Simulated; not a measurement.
Computed results, one entry a study.

```json
{"subject": "InP (F-43m): thermal expansion from first principles", "lattice_ang": [[0.0, 2.9468, 2.9468], [2.9468, 0.0, 2.9468], [2.9468, 2.9468, 0.0]], "atoms": [["In", 0.0, 0.0, 0.0], ["P", 0.25, 0.25, 0.25]], "method": "DFT PBE+D3(BJ), scalar-relativistic, plane waves, PAW", "program": "unnamed code", "settings_of_one_run": "cutoff 487.2 eV, 8×8×8 k-mesh, fixed occupations, highest temperature 800 K, 4×4×4 q-mesh", "cost": "4 runs, 10 min in all on 4 threads of Arm Neoverse V1, shared host (the runs of this entry)", "notes": "The database entry behind the starting cell differs from later determinations by our own check (0.1 to 0.3 % short, probably kX units). The program’s warnings: phonon interpolation lacks quadrupole term and thermal expansion settings.", "results": {"settings_of_these_figures": "PBE+D3(BJ), 487.2 eV, k 8×8×8, q 4×4×4", "volume_expansion_coefficient_at_298_k": "14.22 1e-6/K", "c_p_at_298_k": "22.66 J/mol-atom/K", "entropy_at_298_k": "32.46 J/mol-atom/K", "isothermal_bulk_modulus_at_298_k": "62.23 GPa", "grueneisen_parameter_at_298_k": "0.6071", "volume_at_298_k": "25.74 Å³/atom", "principal_linear_expansion_coefficients_at_298_k": "4.74, 4.74, 4.74 1e-6/K"}}
```

[Logs are printed without paths, hosts, clocks, repeated set-up lines and the standing remarks that a program may print on its own settings, such as how far it seeks lower states.]

[Hosts, paths, dates, database ids (printed as entryN), source tags and the programs' standing remarks are cut or masked in the printed files.]

[A step with changed settings may run another functional than the one named; its input shows which.]
